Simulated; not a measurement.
**ThSiO4 (I4_1/amd) (192 atoms): cheaper and dearer calculations compared**

Aim: see how far forces, energy, pressure and gap of ThSiO4 (I4_1/amd) (192 atoms) move when the settings change, and what each change costs. A setting counts as converged where the r.m.s. difference of forces stays under 1 % of the r.m.s. force.

Calculated with an electronic-structure code; Kohn-Sham DFT, PBE, PAW (set soft_2), plane waves.

## (1) The structure

The cell holds 192 atoms: 32 Th, 32 Si and 128 O. Cell: a = 14.296 Å, b = 14.296 Å, c = 12.618 Å, α = 90.0°, β = 90.0°, γ = 90.0°. It derives from ThSiO4 (I4_1/amd), repeated 2×2×2. ThSiO4, space group I4_1/amd, structure from the Crystallography Open Database, 2 x 2 x 2 conventional cells; every coordinate displaced by a Gaussian of 0.02 Å.

What the set-up can't give: Only the Γ point is sampled in the main run, in a cell whose shortest periodic width is 13 Å. No spin–orbit coupling is included, so levels derived from the heavy atoms are approximate.

## (2) Plane-wave single point

The first run fixes the reference, at a cutoff of 420 eV.

File input.yaml:

```yaml
crystal:
  lattice:
    - [14.296, 0.0, 0.0]
    - [0.0, 14.296, 0.0]
    - [0.0, 0.0, 12.618]
  atoms:
    - { symbol: Th, position: [0.99881, 0.99907, 0.99982] }
    - { symbol: Th, position: [0.25091, 0.25302, 0.24893] }
    - { symbol: Th, position: [0.99675, 0.25131, 0.12433] }
    - { symbol: Th, position: [0.24968, 0.00046, 0.37092] }
    - { symbol: Si, position: [0.99834, 0.9983, 0.25198] }
    - { symbol: Si, position: [0.24929, 0.24959, 0.99888] }
    - { symbol: Si, position: [0.99829, 0.25024, 0.37286] }
    - { symbol: Si, position: [0.25058, 0.00017, 0.12332] }
    - { symbol: O, position: [2.0e-05, 0.08327, 0.17811] }
    - { symbol: O, position: [0.24897, 0.16532, 0.42975] }
    - { symbol: O, position: [0.41344, 0.24834, 0.3034] }
    - { symbol: O, position: [0.33468, 0.00172, 0.05631] }
    - { symbol: O, position: [0.24927, 0.08528, 0.19495] }
    - { symbol: O, position: [0.00048, 0.16705, 0.44507] }
    - { symbol: O, position: [0.33594, 0.24979, 0.0689] }
    - { symbol: O, position: [0.41321, 0.00186, 0.32375] }
    - { symbol: O, position: [0.08266, 0.00122, 0.32357] }
    - { symbol: O, position: [0.16595, 0.24925, 0.07154] }
    - { symbol: O, position: [0.1652, 0.99948, 0.0521] }
    - { symbol: O, position: [0.08361, 0.24972, 0.30327] }
    - { symbol: O, position: [0.25109, 0.3379, 0.42854] }
    - { symbol: O, position: [0.0014, 0.41654, 0.17859] }
    - { symbol: O, position: [0.00128, 0.33415, 0.4461] }
    - { symbol: O, position: [0.2499, 0.41544, 0.19344] }
    - { symbol: Th, position: [0.99993, 0.9988, 0.50288] }
    - { symbol: Th, position: [0.25103, 0.24817, 0.7506] }
    - { symbol: Th, position: [0.99815, 0.24984, 0.62353] }
    - { symbol: Th, position: [0.2491, 0.0003, 0.8772] }
    - { symbol: Si, position: [0.00051, 0.9991, 0.75111] }
    - { symbol: Si, position: [0.25018, 0.24911, 0.50032] }
    - { symbol: Si, position: [0.00043, 0.25033, 0.87543] }
    - { symbol: Si, position: [0.24972, 0.99779, 0.62559] }
    [... 154 atom lines left out ...]
    - { symbol: O, position: [0.66687, 0.50022, 0.55523] }
    - { symbol: O, position: [0.58309, 0.75002, 0.80466] }
    - { symbol: O, position: [0.75102, 0.83414, 0.93053] }
    - { symbol: O, position: [0.49991, 0.91573, 0.67647] }
    - { symbol: O, position: [0.49692, 0.83602, 0.9487] }
    - { symbol: O, position: [0.74794, 0.91678, 0.69818] }
kpoints:
  mp_grid: { grid: [1, 1, 1] }
hamiltonian:
  xc: pbe
scf:
  occupations: { method: fermi_dirac, width: 0.05 }
output:
  forces: true
  stress: true
  populations: true
  dos:
    method: { smearing: { sigma: 0.15 } }
    de: 0.1
    projected: { site_lists: { O: [O], Si: [Si], Th: [Th] } }
  eigenvalues: true
  write_density: true
  write_potential: true
  volumetric_format: npy
  elf: true
```

Run with:

```sh
$ dft run input.yaml --threads 6 --pin off --max-ram 102400MiB --backend cuda --events-out ev --progress --plain --runs-dir out
```

Numbers of over 12 decimals in the logs are rounded to 6 here.

The log of the run:

```text
Th: projections on atomic orbitals take those of the free atom [Xe 4f14 5d10] 5f0 6s2 6p6 6d2 7s2, of charge +0.00 (hamiltonian.pseudopotentials.projection_atoms); the dataset's partial waves leave at most 9.8e-5 of an orbital's norm unspanned inside its sphere
Engine: dft, x86_64-unknown-linux-gnu
Pseudopotentials: kind: paw
Pseudopotential: Th, paw, valence charge 12, recommended cutoff 420 eV (normal), Th.paw
Pseudopotential: Si, paw, valence charge 4, recommended cutoff 420 eV (normal), Si.paw
Pseudopotential: O, paw, valence charge 6, recommended cutoff 420 eV (normal), O.paw
[... 5 lines on functional and potentials left out ...]
device memory: the entry about to start is reckoned to put 8.0 GiB on a device that reports 73.5 GiB free
GPU FFT provider: cuFFT
GPU libraries: cuBLAS 13.8.2, cuFFT 12.4.0, cuSOLVER 12.3.4
Crystal: 192 atoms, lattice volume = 2578.812 Å³
Basis set: ecut = 420 eV, 50407 PW (Γ), exchange–correlation on 192×192×180 points (8 copies of the dense FFT grid, shifted against one another)
Bands: 832, of which v1, the nominal top of the filled ones, is band 640 counted from 1 (639 counted from 0)
Symmetry: 1 space group operations
Space group: P1 (ITA 1), of the structure as read, at distance tolerance 1.4e-4 Å
k-points: 1
[... 7 lines on functional and potentials left out ...]
Initial density: superposition of atomic densities (neutral atoms: chi_scale 0, normalization atom), corrected by the library's trained network
Initial wavefunctions: pseudopotential atomic-orbital guess
GPU buffer pool allocated for 829440 grid points (all kernels)
GPU transforms: local potential and band sums: pruned to the plane-wave sphere, on 96×96×90
Functional: x = pbe(κ = 0.804, μ = 0.219515), c = pbe(β = 0.066725)
SCF iter   1: F=—  HF=-516709.017167 eV  |F-HF|=—  |Δ(HF+E_count)|=         —  Δρ=2.79e-3  dr2=5.77e-2  ethr=1.77e-3  ⟨swp⟩=5.0  Hψ=3276  notcnv=0
preconditioner: auto → Resta (q_TF=auto, 2.428 Å⁻¹)  ε∞=5.3  [insulator: Δε(μ)=3.725 eV  Ē_g=12.330 eV  σ=0.050 eV  W_gap=1.00  n_scr=632 (ndim 8)  ℏωp=25.5 eV  f_vac=0.038  D(μ)=0.00/eV (n_scr^D=0)  ε∞_Penn≈5.3]
SCF iter   2: F=—  HF=-516709.117618 eV  |F-HF|=—  |Δ(HF+E_count)|=   1.00e-1  Δρ=1.57e-3  dr2=1.88e-2  ethr=4.51e-6  ⟨swp⟩=2.0  Hψ=1597  notcnv=0
SCF iter   3: F=—  HF=-516709.166611 eV  |F-HF|=—  |Δ(HF+E_count)|=   4.90e-2  Δρ=4.97e-4  dr2=3.42e-3  ethr=1.47e-6  ⟨swp⟩=2.0  Hψ=1268  notcnv=0
SCF iter   4: F=—  HF=-516709.169038 eV  |F-HF|=—  |Δ(HF+E_count)|=   2.43e-3  Δρ=1.23e-4  dr2=5.34e-4  ethr=2.67e-7  ⟨swp⟩=2.0  Hψ=1233  notcnv=0
SCF iter   5: F=—  HF=-516709.168972 eV  |F-HF|=—  |Δ(HF+E_count)|=   6.62e-5  Δρ=6.15e-5  dr2=1.29e-4  ethr=4.17e-8  ⟨swp⟩=2.0  Hψ=1040  notcnv=0
SCF iter   6: F=—  HF=-516709.171291 eV  |F-HF|=—  |Δ(HF+E_count)|=   2.32e-3  Δρ=1.99e-5  dr2=1.01e-5  ethr=1.01e-8  ⟨swp⟩=3.0  Hψ=1437  notcnv=0  defer=42
SCF iter   7: F=—  HF=-516709.169792 eV  |F-HF|=—  |Δ(HF+E_count)|=   1.50e-3  Δρ=1.13e-5  dr2=3.98e-6  ethr=7.86e-10  ⟨swp⟩=2.0  Hψ=1268  notcnv=0  defer=42
SCF iter   8: F=—  HF=-516709.169792 eV  |F-HF|=—  |Δ(HF+E_count)|=   1.81e-7  Δρ=3.12e-6  dr2=3.73e-7  ethr=3.11e-10  ⟨swp⟩=2.0  Hψ=1043  notcnv=0  defer=42
SCF iter   9: F=-516709.169792 eV  HF=-516709.169792 eV  |F-HF|=9.95e-9  |Δ(HF+E_count)|=   1.55e-8  Δρ=1.08e-6  dr2=2.49e-8  ethr=7.81e-12  ⟨swp⟩=20.0  Hψ=9610  notcnv=0
SCF 1 converged in 9 iterations: F = -516709.169792 eV  dr2 = 2.49e-8
  greatest PAW one-centre occupation: 0.979 electrons in one spin orbital (limit 2), on the Th atom at site 120 (counted from 0), in its partial waves of l = 0
SCF converged after 9 iterations
Free energy (F): -516709.169792 eV
Harris-Foulkes:  -516709.169792 eV  (|F-HF|=9.95e-9)
Internal energy: -516709.169792 eV  (E = F + TS)
E sigma→0 (E₀):  -516709.169792 eV
Fermi energy:    9.846391 eV
--- Per-component energies (eV) ---
  E_band       = -1743.938000
  E_kinetic    = 31739.067757
  E_local      = -63878.915898  (includes V_loc(G=0)·N_el)
  E_nonlocal   = 12113.948776
  E_hartree    = 22022.199144
  E_xc         = -23865.309014
  E_vxc        = -19488.087500  (∫ρ·V_xc dr)
  E_paw        = -422314.355681  (= ΣΔE_a)
  E_vpaw       = -6274.678307  (= ΣTr[D̂ρ^β])
  E_aug_tail   = 0.324081  (compensation charges beyond the density's cutoff)
  E_ewald      = -72526.128958
  E_smearing   = -0.000000  (= −TS)
  E_closure    = -0.000000  (closes the sum)
  Σ components = -516709.169792   (vs F -516709.169792, Δ=0.00e0)
--- Forces (eV/Å), atoms counted from 1 ---
  atom   1  Th    -0.27415182     0.47299716     0.17568701
  atom   2  Th    -0.30365951     0.15396688    -0.07554180
  atom   3  Th     0.66783935    -0.87323359     0.09464822
  atom   4  Th     0.01859789    -0.02235253     0.66408288
  atom   5  Si     2.38780358     0.73940320    -2.77652390
  atom   6  Si     0.56515659     0.94414282     0.71754873
  atom   7  Si     1.31026441     0.50486192     1.16949075
  atom   8  Si    -2.33658646    -0.80762257     2.58580864
  atom   9  O      0.00312628     5.31049923    -4.93239446
  atom  10  O      0.06570442    -6.28243353    -5.80765806
  atom  11  O     -4.42334393    -0.04160181    -4.34772142
  atom  12  O      7.92518713    -0.04541560    -6.83348301
  atom  13  O     -0.11116701     5.24912395     5.17682750
  atom  14  O     -0.15779446    -6.67537484     5.98834385
[...]
atom 191  O      0.04802536     4.92963637     4.31093616
  atom 192  O      0.03073514    -6.77379299     5.82460377
  max |Σ_I F_I| component: 3.18e-5 eV/Å
--- Stress (GPa, compression-positive) ---
       19.588842       0.039218       0.611347
        0.039218      19.387341       0.534722
        0.611346       0.534721      20.711293
  P = ⅓ Tr σ = 19.8958 GPa (198.958 kbar)
--- Band table (eV) ---
  k-point 0: bands = ["-29.9267", "-29.9237", "-29.9109", "-29.8991", [... 816 levels ...], "12.8760", "12.8804", "12.8971", "12.9003", "12.9029", "12.9089", "12.9154", "12.9176", "12.9216", "12.9280", "12.9323", "12.9417"]
--- Löwdin populations: 192 sites ---
  site symbol       q [e]
     0     Th     10.6261
     1     Th     10.6180
     2     Th     10.6197
[...]
191      O      6.7039
  spilling = 0.007713 (of n_electrons = 1280.000000)
```

Wall time 6.7 s (1 × NVIDIA H100 80GB HBM3 with 6 threads of AMD EPYC 7R13 (Zen 3), shared host); peak memory 1.7 GiB; 9 s of CPU time.

That memory is the host's; the program planned up to 8 GiB on the GPU.

Numbers from this run:

```yaml
free_energy: -516709.1698 eV
free_energy_per_atom: -2691.1936 eV/atom
scf_cycles: 9
pressure: 19.9 GPa
r_m_s_force_component: 4.01 eV/Å
longest_force: 13.21 eV/Å
fermi_energy: 9.846 eV
spacing_of_highest_filled_and_lowest_empty_level: 3.737 eV
spilling_of_the_projection: 0.007713
```

The r.m.s. force component of 4.0 eV/Å and the pressure of 20 GPa set the scale for the differences below.

## (3) Functional B3LYP

B3LYP mixes in a fifth of exact exchange at all ranges, with LYP correlation.

This step: Kohn-Sham DFT, B3LYP, PAW (set soft_2), plane waves.

Edit input.yaml of step 2 so:

```diff
@@ -10,3 +10,3 @@
 hamiltonian:
-  xc: pbe
+  xc: b3lyp
 scf:
@@ -22,5 +22 @@
   eigenvalues: true
-  write_density: true
-  write_potential: true
-  volumetric_format: npy
-  elf: true
```

The log of the run:

```text
Warning: output.stress: scf.convergence.dr2_threshold = 1e-7 eV (the SCF's general default) is looser than the 1.6e-9 eV advised for a printed stress (1e-10 eV for each atom of the cell: 192, of which 16 are counted). What an SCF threshold leaves in a stress goes as its square root, and in the free energy as the threshold itself, and one threshold admits the most on a small cell: [...]
Warning: output.stress: scf.exx.energy_threshold = 1e-6 eV is looser than the 1.6e-7 eV advised for a stress under a hybrid functional (1e-8 eV for each atom of the cell: 192, of which 16 are counted). Every SCF of the exchange loop can meet its threshold on dr2 while the loop round them stops early: [...]
[...]
GPU FFT provider: cuFFT
GPU libraries: cuBLAS 13.8.2, cuFFT 12.4.0, cuSOLVER 12.3.4
Crystal: 192 atoms, lattice volume = 2578.812 Å³
Basis set: ecut = 420 eV, 50407 PW (Γ), exchange–correlation on 192×192×180 points (8 copies of the dense FFT grid, shifted against one another)
Bands: 832, of which v1, the nominal top of the filled ones, is band 640 counted from 1 (639 counted from 0)
Symmetry: 1 space group operations
[...]
k-points: 1
[...]
GPU buffer pool allocated for 829440 grid points (all kernels)
[...]
SCF iter   1: F=—  HF=-517542.077101 eV  |F-HF|=—  |Δ(HF+E_count)|=         —  Δρ=1.77e-2  dr2=5.71e0  ethr=1.77e-3  ⟨swp⟩=5.0  Hψ=3959  notcnv=0
[...]
SCF iter   5: F=—  HF=-517540.827772 eV  |F-HF|=—  |Δ(HF+E_count)|=   6.84e-3  Δρ=2.86e-4  dr2=1.79e-3  ethr=4.43e-7  ⟨swp⟩=4.0  Hψ=2000  notcnv=0
SCF iter   6: F=-517540.827785 eV  HF=-517540.827827 eV  |F-HF|=4.20e-5  |Δ(HF+E_count)|=   5.44e-5  Δρ=1.10e-4  dr2=2.05e-4  ethr=1.40e-7  ⟨swp⟩=4.0  Hψ=1878  notcnv=0
SCF 1 stopped early in 6 iterations: F = -517540.827785 eV  dr2 = 2.05e-4
[...]
GPU FFT provider: cuFFT
GPU libraries: cuBLAS 13.8.2, cuFFT 12.4.0, cuSOLVER 12.3.4
[...]
GPU buffer pool allocated for 829440 grid points (all kernels)
[...]
Exchange kernel: α = 0.2000, full range, Wigner–Seitz truncation, v(0) = 6434.1365 eV·Å³, q-mesh 1×1×1, nearest image of the exchange supercell L = 12.62 Å, pair-density grid 72×72×60, without the augmentation charges, whose exchange is taken in its separable form (sized by the pseudopotential files, [...]
Frozen-core exchange: fock
SCF iter   1: F=—  HF=-517574.409536 eV  |F-HF|=—  |Δ(HF+E_count)|=         —  Δρ=9.54e-3  dr2=5.03e0  ethr=1.61e-7  ⟨swp⟩=19.0  Hψ=8129  notcnv=0  reapply=1
[...]
SCF iter   6: F=—  HF=-517573.266469 eV  |F-HF|=—  |Δ(HF+E_count)|=   1.85e-3  Δρ=2.18e-4  dr2=1.86e-3  ethr=1.61e-7  ⟨swp⟩=5.0  Hψ=2490  notcnv=0
SCF iter   7: F=-517573.265946 eV  HF=-517573.265965 eV  |F-HF|=1.87e-5  |Δ(HF+E_count)|=   5.04e-4  Δρ=3.65e-5  dr2=5.23e-5  ethr=1.35e-7  ⟨swp⟩=4.0  Hψ=1839  notcnv=0
SCF 2 stopped early in 7 iterations: F = -517573.265946 eV  dr2 = 5.23e-5
  Residual-converged pass: ⟨swp⟩=5.0  Hψ=2798  notcnv=0  max |occ|·‖R‖ = 6.4e-6 eV (tolerance 6.7e-6 eV)  dr2=4.48e-5  dr2_onsite=1.84e-6  max |Δocc| = 0.0e0
[...]
hybrid outer 1: dexx = +5.724e-1 eV, tail = 5.78e-4 eV
GPU FFT provider: cuFFT
GPU libraries: cuBLAS 13.8.2, cuFFT 12.4.0, cuSOLVER 12.3.4
GPU buffer pool allocated for 829440 grid points (all kernels)
[...]
Frozen-core exchange: fock
SCF iter   1: F=—  HF=-517573.251210 eV  |F-HF|=—  |Δ(HF+E_count)|=         —  Δρ=4.56e-5  dr2=5.13e-5  ethr=2.26e-7  ⟨swp⟩=14.0  Hψ=4254  notcnv=0  reapply=1
[...]
SCF iter   6: F=—  HF=-517573.251220 eV  |F-HF|=—  |Δ(HF+E_count)|=   2.41e-7  Δρ=1.11e-6  dr2=3.21e-8  ethr=6.18e-12 (applied; sched 2.10e-12)  ⟨swp⟩=19.0  Hψ=4806  notcnv=0  reapply=1
SCF iter   7: F=-517573.251220 eV  HF=-517573.251220 eV  |F-HF|=1.16e-9  |Δ(HF+E_count)|=   1.08e-8  Δρ=2.92e-7  dr2=1.75e-9  ethr=1.07e-11 (applied; sched 2.10e-12)  ⟨swp⟩=2.0  Hψ=1476  notcnv=0
SCF 3 converged in 7 iterations: F = -517573.251220 eV  dr2 = 1.75e-9
[...]
hybrid outer 2: dexx = +1.366e-5 eV, tail = 5.05e-8 eV, Δε = 1.32e-3 eV (about 1.41e-5 eV left of the loop's levels), ΔF = 8.94e-3 eV/Å (tail 9.50e-4)
hybrid SCF converged: 2 outer / 14 inner (+6 warm-up), last move |dexx| = 1.37e-5 eV, tail = 5.05e-8 eV
Stability not checked: this state was not tested for a lower state beside it, because the functional holds exact exchange (a hybrid, or Hartree-Fock), whose exchange loop this test does not read (fock_operator; see scf.lower_state_search)
Free energy (F): -517573.251220 eV
Frozen-core exchange: fock
[...]
Internal energy: -517573.251220 eV  (E = F + TS)
E sigma→0 (E₀):  -517573.251220 eV
Fermi energy:    9.912000 eV
[...]
Σ components = -517573.251220   (vs F -517573.251220, Δ=0.00e0)
--- Forces (eV/Å), atoms counted from 1 ---
  atom   1  Th    -0.28339000     0.51925161     0.18980098
  atom   2  Th    -0.33603922     0.14316349    -0.06822922
  atom   3  Th     0.72007516    -0.94076952     0.09666079
  atom   4  Th     0.00660492    -0.01797841     0.74001521
[...]
atom 192  O      0.02910309    -6.45958653     5.64439725
  max |Σ_I F_I| component: 1.46e-4 eV/Å
--- Stress (GPa, compression-positive) ---
       18.454686       0.035074       0.596163
        0.035075      18.267052       0.509846
        0.596164       0.509849      20.124278
  P = ⅓ Tr σ = 18.9487 GPa (189.487 kbar)
--- Band table (eV) ---
[...]
--- Löwdin populations: 192 sites ---
  site symbol       q [e]
     0     Th     10.4385
     1     Th     10.4291
     2     Th     10.4313
[...]
191      O      6.7637
  spilling = 0.007857 (of n_electrons = 1280.000000)
```

It took 3.1 min on 1 × NVIDIA H100 80GB HBM3 with 6 threads; peak memory 13 GiB; 14 min of CPU time.

That memory is the host's; the program planned up to 10.7 GiB on the GPU.

The program notes that the exchange threshold is loose for the stress and the SCF threshold is loose for the stress.

Forces differ from the reference by 189 meV/Å r.m.s., 4.7 % of their size; the pressure by -0.95 GPa and the gap by +2.3 eV. It took 3.1 min and 20 cycles; the reference's time can't be set against it, since the two runs asked for unlike analyses.

(Continued in part 2 of 5.)

[Logs are printed without paths, hosts, clocks, repeated set-up lines and the standing remarks that a program may print on its own settings, such as how far it seeks lower states.]

[Hosts, paths, dates, database ids (printed as entryN), source tags and the programs' standing remarks are cut or masked in the printed files.]
